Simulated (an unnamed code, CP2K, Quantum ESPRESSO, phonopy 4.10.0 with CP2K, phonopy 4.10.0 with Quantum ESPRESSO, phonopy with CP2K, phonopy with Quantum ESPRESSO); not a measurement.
## Osmium (P6_3/mmc): what a setting does to phonons from forces

Wanted: convergence of finite-displacement phonons of Osmium (P6_3/mmc).

Calculated with Quantum ESPRESSO 7.5; DFT LDA, plane waves, GBRV ultrasoft pseudopotentials (first level).

This is a report of a sequence of runs, with most program output left out.

## 1. Starting point

Symmetry: P6_3/mmc, No. 194, hexagonal system. Conventional cell: a = 2.734 Å, b = 2.734 Å, c = 4.320 Å, α = 90.00°, β = 90.00°, γ = 120.00°. Os has 12 Os at 2.68 to 2.73 Å nearest.

Coordinates:

```cif
data_structure
_symmetry_space_group_name_H-M 'P6_3/mmc'
_symmetry_Int_Tables_number 194
_cell_length_a 2.7341
_cell_length_b 2.7341
_cell_length_c 4.3197
_cell_angle_alpha 90.000
_cell_angle_beta 90.000
_cell_angle_gamma 120.000
_cell_volume 27.96
loop_
_atom_site_label
_atom_site_type_symbol
_atom_site_symmetry_multiplicity
_atom_site_Wyckoff_symbol
_atom_site_fract_x
_atom_site_fract_y
_atom_site_fract_z
_atom_site_occupancy
Os1 Os 2 c 0.33333 0.66667 0.25000 1
```

## 2. A probe with smearing

A cheap run with smearing and empty bands tells whether the crystal has a gap, which sets the smearing width and the k meshes later on.

This step: DFT LDA, scalar-relativistic, plane waves, PAW; PAW set soft_1 (unnamed code).

The input, input.yaml:

```yaml
crystal:
  lattice:
    - [2.7341, 0.0, 0.0]
    - [-1.36705, 2.36780006, 0.0]
    - [0.0, 0.0, 4.3197]
  atoms:
    - { symbol: Os, position: [0.33333333, 0.66666667, 0.25] }
    - { symbol: Os, position: [0.66666667, 0.33333333, 0.75] }
kpoints:
  mp_grid: { grid: [9, 9, 4] }
hamiltonian:
  xc: lda
  pseudopotentials: { kind: paw, paw: { folder: soft_1 }, xc_functional: pbe }
scf:
  occupations: { method: gaussian, width: 0.1 }
output:
  forces: true
  stress: true
  eigenvalues: true
```

Launch:

```sh
$ dft run input.yaml --threads 4 --pin off --max-ram 9216MiB --backend cpu --events-out ev --progress --plain --runs-dir out
```

Wall time 0.47 s (4 threads of Arm Neoverse V1, shared host); peak memory 0.27 GiB; 1.2 s of CPU time.

Worked out from the results:

| Item | Value |
| --- | --- |
| pressure | -8.759 GPa |
| volume per atom | 13.98 Å³ |
| gap on the k-mesh | 0 eV |

No gap opens on this mesh, so smearing is kept; the start stands at -8.8 GPa.

## 3. Relaxing the cell, Quantum ESPRESSO LDA

A level has its own equilibrium cell, which is sought here; levels that aren't relaxed below take the first one's cell. Plane waves with GBRV ultrasoft potentials: the basis doesn't move with the atoms and converges with the cutoff.

This step: DFT LDA, plane waves, GBRV ultrasoft pseudopotentials (Quantum ESPRESSO 7.5).

The input, relax.py:

```python
import os
import numpy as np
from ase.io import read, write
from ase.calculators.espresso import Espresso, EspressoProfile
from ase.constraints import FixSymmetry
from ase.optimize import BFGS
from ase.filters import FrechetCellFilter

def calculator(label):
    return Espresso(profile=EspressoProfile(command='mpirun -n 4 pw.x -nk 4', pseudo_dir=os.path.abspath('pseudo')), directory=label,
                    pseudopotentials={'Os': 'Os.upf'}, kpts=(18, 18, 10),
                    input_data=dict(ecutwfc=54.0, ecutrho=324.0, occupations='smearing', smearing='fd', degauss=0.00735, conv_thr=1e-10,
                                    mixing_beta=0.7, electron_maxstep=200, tprnfor=True, tstress=True))

atoms = read('POSCAR')
atoms.set_constraint(FixSymmetry(atoms, symprec=1e-3))
atoms.calc = calculator('relax')
opt = BFGS(FrechetCellFilter(atoms), trajectory='relax.traj')
if not opt.run(fmax=0.002, steps=80):
    raise RuntimeError('relaxation not converged')
print('cell', atoms.cell.cellpar().round(4), 'volume per atom', round(atoms.get_volume() / len(atoms), 4))
```

The input, POSCAR:

```
Os
 1.0000000000000000
     2.7341000000000002    0.0000000000000000    0.0000000000000000
    -1.3670500000000001    2.3678000600000000    0.0000000000000000
     0.0000000000000000    0.0000000000000000    4.3197000000000001
 Os 
   2
Direct
  0.3333333300000000  0.6666666700000000  0.2500000000000000
  0.6666666700000000  0.3333333300000000  0.7499999999999999
```

Launch:

```sh
$ python relax.py
```

Relaxation path:

```
step  energy less that of the first step (eV)  volume (Å³)
   1                                   0.0000        27.96
   2                                  -0.0143        27.51
   3                                  -0.0147        27.40
   4                                  -0.0148        27.40
   5                                  -0.0148        27.40
```

```
conventional cell, symmetrised  before  after  change
                         a (Å)   2.734  2.715  -0.7 %
                         b (Å)   2.734  2.715  -0.7 %
                         c (Å)   4.320  4.291  -0.7 %
              volume (Å³/atom)   13.98  13.70  -2.0 %
```

The relaxed structure:

```cif
data_structure
_symmetry_space_group_name_H-M 'P 1'
_symmetry_Int_Tables_number 1
_cell_length_a 2.7155
_cell_length_b 2.7155
_cell_length_c 4.2909
_cell_angle_alpha 90.000
_cell_angle_beta 90.000
_cell_angle_gamma 120.000
_cell_volume 27.40
loop_
_atom_site_label
_atom_site_type_symbol
_atom_site_fract_x
_atom_site_fract_y
_atom_site_fract_z
_atom_site_occupancy
Os1 Os 0.33333 0.66667 0.25000 1
Os2 Os 0.66667 0.33333 0.75000 1
```

Numbers from this step:

* volume per atom: 13.70 Å³

The cutoff is raised for this step, since the stress converges more slowly than the forces and a low one would shrink the cell.

## 4. Forces on displaced atoms, Quantum ESPRESSO LDA (own cell)

At the zone centre all cells move alike, so single atoms of the unit cell are moved, by 0.02 Å along the few directions that symmetry leaves unlike. A plane-wave run of another program serves as the yardstick of the series.

The input, forces.py:

```python
import os
import numpy as np
from ase.io import read, write
from ase.calculators.espresso import Espresso, EspressoProfile
from glob import glob

def calculator(label):
    return Espresso(profile=EspressoProfile(command='mpirun -n 4 pw.x -nk 4', pseudo_dir=os.path.abspath('pseudo')), directory=label,
                    pseudopotentials={'Os': 'Os.upf'}, kpts=(18, 18, 10),
                    input_data=dict(ecutwfc=40.0, ecutrho=240.0, occupations='smearing', smearing='fd', degauss=0.00735, conv_thr=1e-10,
                                    mixing_beta=0.7, electron_maxstep=200, tprnfor=True, tstress=False))

forces = []
for name in sorted(glob('POSCAR-*')):
    atoms = read(name, format='vasp')
    atoms.calc = calculator(name.replace('POSCAR', 'disp'))
    forces.append(atoms.get_forces())
    print(name, 'energy', round(atoms.get_potential_energy(), 6), 'eV  largest force', round(float(abs(forces[-1]).max()), 5), 'eV/A', flush=True)
np.save('forces.npy', np.array(forces))
```

The input, POSCAR:

```
Os
 1.0000000000000000
     2.7154645845978247    0.0000000000000000    0.0000000000000000
    -1.3577322922989128    2.3516613133386746    0.0000000000000000
     0.0000000000000000    0.0000000000000000    4.2909452999999989
 Os 
   2
Direct
  0.3333333333333333  0.6666666666666666  0.2500000000000000
  0.6666666666666665  0.3333333333333333  0.7500000000000000
```

The input, displace.py:

```python
import phonopy
from phonopy.interface.calculator import read_crystal_structure, write_supercells_with_displacements

cell, info = read_crystal_structure('POSCAR', interface_mode='vasp')
ph = phonopy.Phonopy(cell, supercell_matrix=[1, 1, 1], primitive_matrix='P')
ph.generate_displacements(distance=0.02)
write_supercells_with_displacements('vasp', ph.supercell, ph.supercells_with_displacements)
ph.save('phonopy_disp.yaml')
print(len(ph.supercells_with_displacements), 'displaced supercells of', len(ph.supercell), 'atoms')
```

Launch:

```sh
$ python displace.py
$ python forces.py
```

The largest force component is 0.31 eV/Å. The forces are taken at 40 Ry, well under the cutoff of the relaxation, so they carry a larger basis error.

## 5. Force constants by phonopy, Quantum ESPRESSO LDA (own cell)

Forces over shifts give the constants, symmetry fills in the rest, and the drift of the forces is removed so that the acoustic modes vanish at Γ.

The input, phonons.py:

```python
import numpy as np
import phonopy

ph = phonopy.load('phonopy_disp.yaml', produce_fc=False, is_nac=False)
f = np.load('forces.npy')
ph.forces = f - f.mean(axis=1, keepdims=True)
ph.produce_force_constants()
ph.symmetrize_force_constants()
ph.run_qpoints([[0, 0, 0]])
print('THz', np.round(ph.qpoints.frequencies[0], 3))
ph.set_irreps([0, 0, 0], degeneracy_tolerance=0.05)
ph.show_irreps()
```

Launch:

```sh
$ python phonons.py
```

Worked out from the results:

- highest optical zone-centre mode (no LO-TO term): 227.8 cm⁻¹
- lowest optical zone-centre mode: 171.5 cm⁻¹

No LO-TO term; unit eigenvectors of the mass-weighted matrix. Modes at Γ:

```
mode  frequency (cm⁻¹)
   1               0.0
   2               0.0
   3               0.0
   4             171.5
   5             171.5
   6             227.8
```

Displacements in mode 5 (171.5 cm⁻¹), the largest set to 1:
```
Os1  0.00  1.00  0.00
Os2  0.00 -1.00  0.00
```

Displacements in mode 6 (227.8 cm⁻¹), the largest set to 1:
```
Os1  0.00  0.00 -1.00
Os2  0.00  0.00  1.00
```

The lowest optical mode at Γ lies at 171 cm⁻¹.

## 6. Displaced cells, shift 0.02 Å

A small shift can drown in the noise of the forces and a large one picks up anharmonic terms, so the shift is scanned. Gaussian orbitals (DZVP-MOLOPT-SR-GTH) carry the states and a plane-wave grid the density; both limit the forces.

This step: DFT LDA, Gaussian and plane waves, DZVP-MOLOPT-SR-GTH basis, GTH pseudopotentials (CP2K 2026.2).

The input, forces.py:

```python
import os
import numpy as np
from ase.io import read, write
from ase.units import Rydberg
from ase.calculators.cp2k import CP2K
from glob import glob

INP = '''&FORCE_EVAL
 &DFT
  &XC
   &XC_FUNCTIONAL PADE
   &END
  &END
  &MGRID
   REL_CUTOFF 60
  &END
  &QS
   EPS_DEFAULT 1E-12
  &END
  &KPOINTS
   SCHEME MONKHORST-PACK 18 18 10
   GAMMA_CENTERED T
  &END
  &SCF
   EPS_SCF 2E-8
   SCF_GUESS ATOMIC
   ADDED_MOS 8
   &DIAGONALIZATION
   &END
   &MIXING
    METHOD BROYDEN_MIXING
    ALPHA 0.2
    NBUFFER 10
   &END
   &SMEAR
    METHOD FERMI_DIRAC
    ELECTRONIC_TEMPERATURE 1160
   &END
  &END
 &END
&END'''

def calculator(label):
    return CP2K(command='mpirun -n 4 cp2k.psmp -s', label=label, xc=None, basis_set='DZVP-MOLOPT-SR-GTH', basis_set_file='BASIS_MOLOPT',
                potential_file='GTH_POTENTIALS', pseudo_potential='GTH-PADE', cutoff=800 * Rydberg, max_scf=200,
                stress_tensor=False, print_level='MEDIUM', inp=INP)

forces = []
for name in sorted(glob('POSCAR-*')):
    atoms = read(name, format='vasp')
    atoms.calc = calculator(name.replace('POSCAR', 'disp'))
    forces.append(atoms.get_forces())
    print(name, 'energy', round(atoms.get_potential_energy(), 6), 'eV  largest force', round(float(abs(forces[-1]).max()), 5), 'eV/A', flush=True)
    atoms.calc.close()
np.save('forces.npy', np.array(forces))
```

POSCAR is that of step 4.

displace.py is that of step 4.

Launch:

```sh
$ python displace.py
$ python forces.py
```

The largest force component is 0.32 eV/Å.

## 7. Force constants by phonopy, shift 0.02 Å

phonons.py is that of step 5.

Launch:

```sh
$ python phonons.py
```

The highest optical mode goes from 228 cm⁻¹ in the first run to 234 cm⁻¹ in the same cell.

## 8. The two compared: Quantum ESPRESSO LDA GBRV ultrasoft 40 (own cell) and CP2K LDA DZVP-MOLOPT-SR-GTH 800, shift 0.02 A

Modes are matched by rank at each shared wavevector, so modes of unlike symmetry can be paired where their order differs.

Worked out from the results:

```yaml
root_mean_square_difference: 3.98 cm⁻¹
largest_difference: 5.75 cm⁻¹
```

Mode numbers are those of the first run; the acoustic modes at Γ are left out. Frequencies side by side, by row:

```
q (reciprocal lattice)  mode  Quantum ESPRESSO LDA GBRV ultrasoft 40 (own cell) (cm⁻¹)  CP2K LDA DZVP-MOLOPT-SR-GTH 800, shift 0.02 A (cm⁻¹)
                 0 0 0     4                                                     171.5                                                 174.2
                 0 0 0     5                                                     171.5                                                 174.2
                 0 0 0     6                                                     227.8                                                 233.5
```

The largest difference on the solved modes is 5.8 cm⁻¹, 2.5 % of the first level's highest frequency, between 228 and 234 cm⁻¹ as paired by rank.

## 9. Displaced cells, shift 0.001 Å

forces.py is that of step 6.

POSCAR is that of step 6.

displace.py, as its differences from that of step 6:

```diff
@@ -5,3 +5,3 @@
 ph = phonopy.Phonopy(cell, supercell_matrix=[1, 1, 1], primitive_matrix='P')
-ph.generate_displacements(distance=0.02)
+ph.generate_displacements(distance=0.001)
 write_supercells_with_displacements('vasp', ph.supercell, ph.supercells_with_displacements)
```

Launch:

```sh
$ python displace.py
$ python forces.py
```

The largest force component is 0.016 eV/Å.

## 10. From forces to phonons, shift 0.001 Å

phonons.py is that of step 7.

Launch:

```sh
$ python phonons.py
```

The highest optical mode goes from 228 cm⁻¹ in the first run to 233 cm⁻¹ in the same cell.

## 11. The two compared: Quantum ESPRESSO LDA GBRV ultrasoft 40 (own cell) and CP2K LDA DZVP-MOLOPT-SR-GTH 800, shift 0.001 A

Modes are paired by rank here, not by symmetry.

Worked out from the results:

* root-mean-square difference: 3.94 cm⁻¹
* largest difference: 5.67 cm⁻¹

Mode numbers are those of the first run; the acoustic modes at Γ are left out. Frequencies side by side, by row:

```
q (reciprocal lattice)  mode  Quantum ESPRESSO LDA GBRV ultrasoft 40 (own cell) (cm⁻¹)  CP2K LDA DZVP-MOLOPT-SR-GTH 800, shift 0.001 A (cm⁻¹)
                 0 0 0     4                                                     171.5                                                  174.2
                 0 0 0     5                                                     171.5                                                  174.2
                 0 0 0     6                                                     227.8                                                  233.5
```

The largest difference on the solved modes is 5.7 cm⁻¹, 2.5 % of the first level's highest frequency, between 228 and 233 cm⁻¹ as paired by rank.

## 12. Forces on displaced atoms, shift 0.005 Å

forces.py is that of step 9.

POSCAR is that of step 9.

displace.py, as its differences from that of step 9:

```diff
@@ -5,3 +5,3 @@
 ph = phonopy.Phonopy(cell, supercell_matrix=[1, 1, 1], primitive_matrix='P')
-ph.generate_displacements(distance=0.001)
+ph.generate_displacements(distance=0.005)
 write_supercells_with_displacements('vasp', ph.supercell, ph.supercells_with_displacements)
```

Launch:

```sh
$ python displace.py
$ python forces.py
```

The largest force component is 0.081 eV/Å.

## 13. Force constants by phonopy, shift 0.005 Å

phonons.py is that of step 10.

Launch:

```sh
$ python phonons.py
```

The highest optical mode goes from 228 cm⁻¹ in the first run to 233 cm⁻¹ in the same cell.

## 14. The two compared: Quantum ESPRESSO LDA GBRV ultrasoft 40 (own cell) and CP2K LDA DZVP-MOLOPT-SR-GTH 800, shift 0.005 A

Mode numbers are those of the first run; the acoustic modes at Γ are left out. Frequencies side by side, by row:

```
q (reciprocal lattice)  mode  Quantum ESPRESSO LDA GBRV ultrasoft 40 (own cell) (cm⁻¹)  CP2K LDA DZVP-MOLOPT-SR-GTH 800, shift 0.005 A (cm⁻¹)
                 0 0 0     4                                                     171.5                                                  174.2
                 0 0 0     5                                                     171.5                                                  174.2
                 0 0 0     6                                                     227.8                                                  233.5
```

The largest difference on the solved modes is 5.7 cm⁻¹, 2.5 % of the first level's highest frequency, between 228 and 233 cm⁻¹ as paired by rank.

## 15. Forces on displaced atoms, shift 0.05 Å

forces.py is that of step 12.

POSCAR is that of step 12.

displace.py, as its differences from that of step 12:

```diff
@@ -5,3 +5,3 @@
 ph = phonopy.Phonopy(cell, supercell_matrix=[1, 1, 1], primitive_matrix='P')
-ph.generate_displacements(distance=0.005)
+ph.generate_displacements(distance=0.05)
 write_supercells_with_displacements('vasp', ph.supercell, ph.supercells_with_displacements)
```

Launch:

```sh
$ python displace.py
$ python forces.py
```

The largest force component is 0.81 eV/Å.

## 16. Force constants by phonopy, shift 0.05 Å

phonons.py is that of step 13.

Launch:

```sh
$ python phonons.py
```

The highest optical mode goes from 228 cm⁻¹ in the first run to 234 cm⁻¹ in the same cell.

## 17. The two compared: Quantum ESPRESSO LDA GBRV ultrasoft 40 (own cell) and CP2K LDA DZVP-MOLOPT-SR-GTH 800, shift 0.05 A

Numbers from this step:

```
root-mean-square difference : 4.19 cm⁻¹
largest difference          : 6.19 cm⁻¹
```

Mode numbers are those of the first run; the acoustic modes at Γ are left out. Frequencies side by side, by row:

```
q (reciprocal lattice)  mode  Quantum ESPRESSO LDA GBRV ultrasoft 40 (own cell) (cm⁻¹)  CP2K LDA DZVP-MOLOPT-SR-GTH 800, shift 0.05 A (cm⁻¹)
                 0 0 0     4                                                     171.5                                                 174.2
                 0 0 0     5                                                     171.5                                                 174.2
                 0 0 0     6                                                     227.8                                                   234
```

The largest difference on the solved modes is 6.2 cm⁻¹, 2.7 % of the first level's highest frequency, between 228 and 234 cm⁻¹ as paired by rank.

## 18. Forces on displaced atoms, shift 0.1 Å

forces.py is that of step 15.

POSCAR is that of step 15.

displace.py, as its differences from that of step 15:

```diff
@@ -5,3 +5,3 @@
 ph = phonopy.Phonopy(cell, supercell_matrix=[1, 1, 1], primitive_matrix='P')
-ph.generate_displacements(distance=0.05)
+ph.generate_displacements(distance=0.1)
 write_supercells_with_displacements('vasp', ph.supercell, ph.supercells_with_displacements)
```

Launch:

```sh
$ python displace.py
$ python forces.py
```

The largest force component is 1.6 eV/Å.

## 19. Force constants by phonopy, shift 0.1 Å

phonons.py is that of step 16.

Launch:

```sh
$ python phonons.py
```

The highest optical mode goes from 228 cm⁻¹ in the first run to 235 cm⁻¹ in the same cell.

## 20. The two compared: Quantum ESPRESSO LDA GBRV ultrasoft 40 (own cell) and CP2K LDA DZVP-MOLOPT-SR-GTH 800, shift 0.1 A

Worked out from the results:

```yaml
root_mean_square_difference: 4.89 cm⁻¹
largest_difference: 7.62 cm⁻¹
```

Mode numbers are those of the first run; the acoustic modes at Γ are left out. Frequencies side by side, by row:

```
q (reciprocal lattice)  mode  Quantum ESPRESSO LDA GBRV ultrasoft 40 (own cell) (cm⁻¹)  CP2K LDA DZVP-MOLOPT-SR-GTH 800, shift 0.1 A (cm⁻¹)
                 0 0 0     4                                                     171.5                                                174.1
                 0 0 0     5                                                     171.5                                                174.1
                 0 0 0     6                                                     227.8                                                235.4
```

The largest difference on the solved modes is 7.6 cm⁻¹, 3.3 % of the first level's highest frequency, between 228 and 235 cm⁻¹ as paired by rank.

(Continued in part 2 of 2.)

[Host names and launcher messages were left out of these logs when they were recorded.]

[Logs are printed without paths, hosts, clocks, repeated set-up lines and the standing remarks that a program may print on its own settings, such as how far it seeks lower states.]

[Hosts, paths, dates, database ids (printed as entryN), source tags and the programs' standing remarks are cut or masked in the printed files.]
